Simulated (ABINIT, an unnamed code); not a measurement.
Sr2GaSbO6 (Fm-3m), treated twice.

```xyz
10
Lattice="0.0000 3.9887 3.9887 3.9887 0.0000 3.9887 3.9887 3.9887 0.0000" Properties=species:S:1:pos:R:3 pbc="T T T"
Sr    1.9944    1.9944    1.9944
Sr    5.9831    5.9831    5.9831
Ga    0.0000    0.0000    0.0000
Sb    3.9887    3.9887    3.9887
O     3.9887    5.9822    3.9887
O     3.9887    3.9887    1.9953
O     3.9887    3.9887    5.9822
O     1.9953    3.9887    3.9887
O     3.9887    1.9953    3.9887
O     5.9822    3.9887    3.9887
```

The cell and positions are those that the Materials Project relaxed with its own functionals (PBE, PBE+U or r2SCAN), kept fixed. Spin-orbit coupling is left out unless a run names it.

The first (ABINIT, G0W0 on LDA, norm-conserving files, 2×2×2 mesh, 134 bands, screening to 114.3 eV, Godby-Needs plasmon pole) moved the gap on the mesh from 0.56 eV to 2.43 eV.

What gap does the second give (ABINIT, G0W0 on LDA, norm-conserving files, 2×2×2 mesh, 134 bands, screening to 114.3 eV, Hybertsen-Louie plasmon pole)?

2.47 eV, that is +0.05 eV from the first. These two treatments agree here; that need not hold for other pole counts or grids.

In the G0W0 run levels were corrected at 1 k point alone, so a gap called «on the mesh» is the least over those, and an edge elsewhere would be missed.

The 2×2×2 mesh is coarse for this cell, which bears on the long-range parts of exchange and screening.

Wall times in the study that this comes from, which may hold more runs than are used here (ABINIT, LDA, Sr2GaSbO6, 10 atoms, cutoff 45 Ha), all on 4 MPI ranks of Arm Neoverse N1, shared host:

| run | k-mesh | bands | screening cutoff | frequencies | runs | wall time |
| --- | --- | --- | --- | --- | --- | --- |
| SCF | 4×4×4 | – | – | – | 1 | 4.7 min |
| states at fixed density | 2×2×2 | 280 | – | – | 1 | 8.2 min |
| screening | 2×2×2 | 134 | 4.2 Ha | plasmon pole | 1 | 3.1 min |
| G0W0 self-energy | 2×2×2 | 134 | 4.2 Ha | plasmon pole | 2 | 25 to 28 s each |

Each time is that of one step. Some steps read the files of earlier runs, which need not all be listed here.

[Paths, hosts, dates, memory and timing lines, banners, echoed tables and standing remarks are left out of the program output.]

[Logs are printed without paths, hosts, clocks, repeated set-up lines and the standing remarks that a program may print on its own settings, such as how far it seeks lower states.]

[Runs of the session that timed out or met a known fault of the program may be left out.]

[Hosts, paths, dates, database ids (printed as entryN), source tags and the programs' standing remarks are cut or masked in the printed files.]

[G0W0 gaps are taken among the corrected bands and points alone; a level outside them can change the order at an edge.]

[Where the unnamed code stands beside ABINIT at settings called matched, ABINIT's density can come from a denser mesh and the files from another edition; pairs whose starting gaps differed by over 0.03 eV were left out, so agreement reads better than it is.]
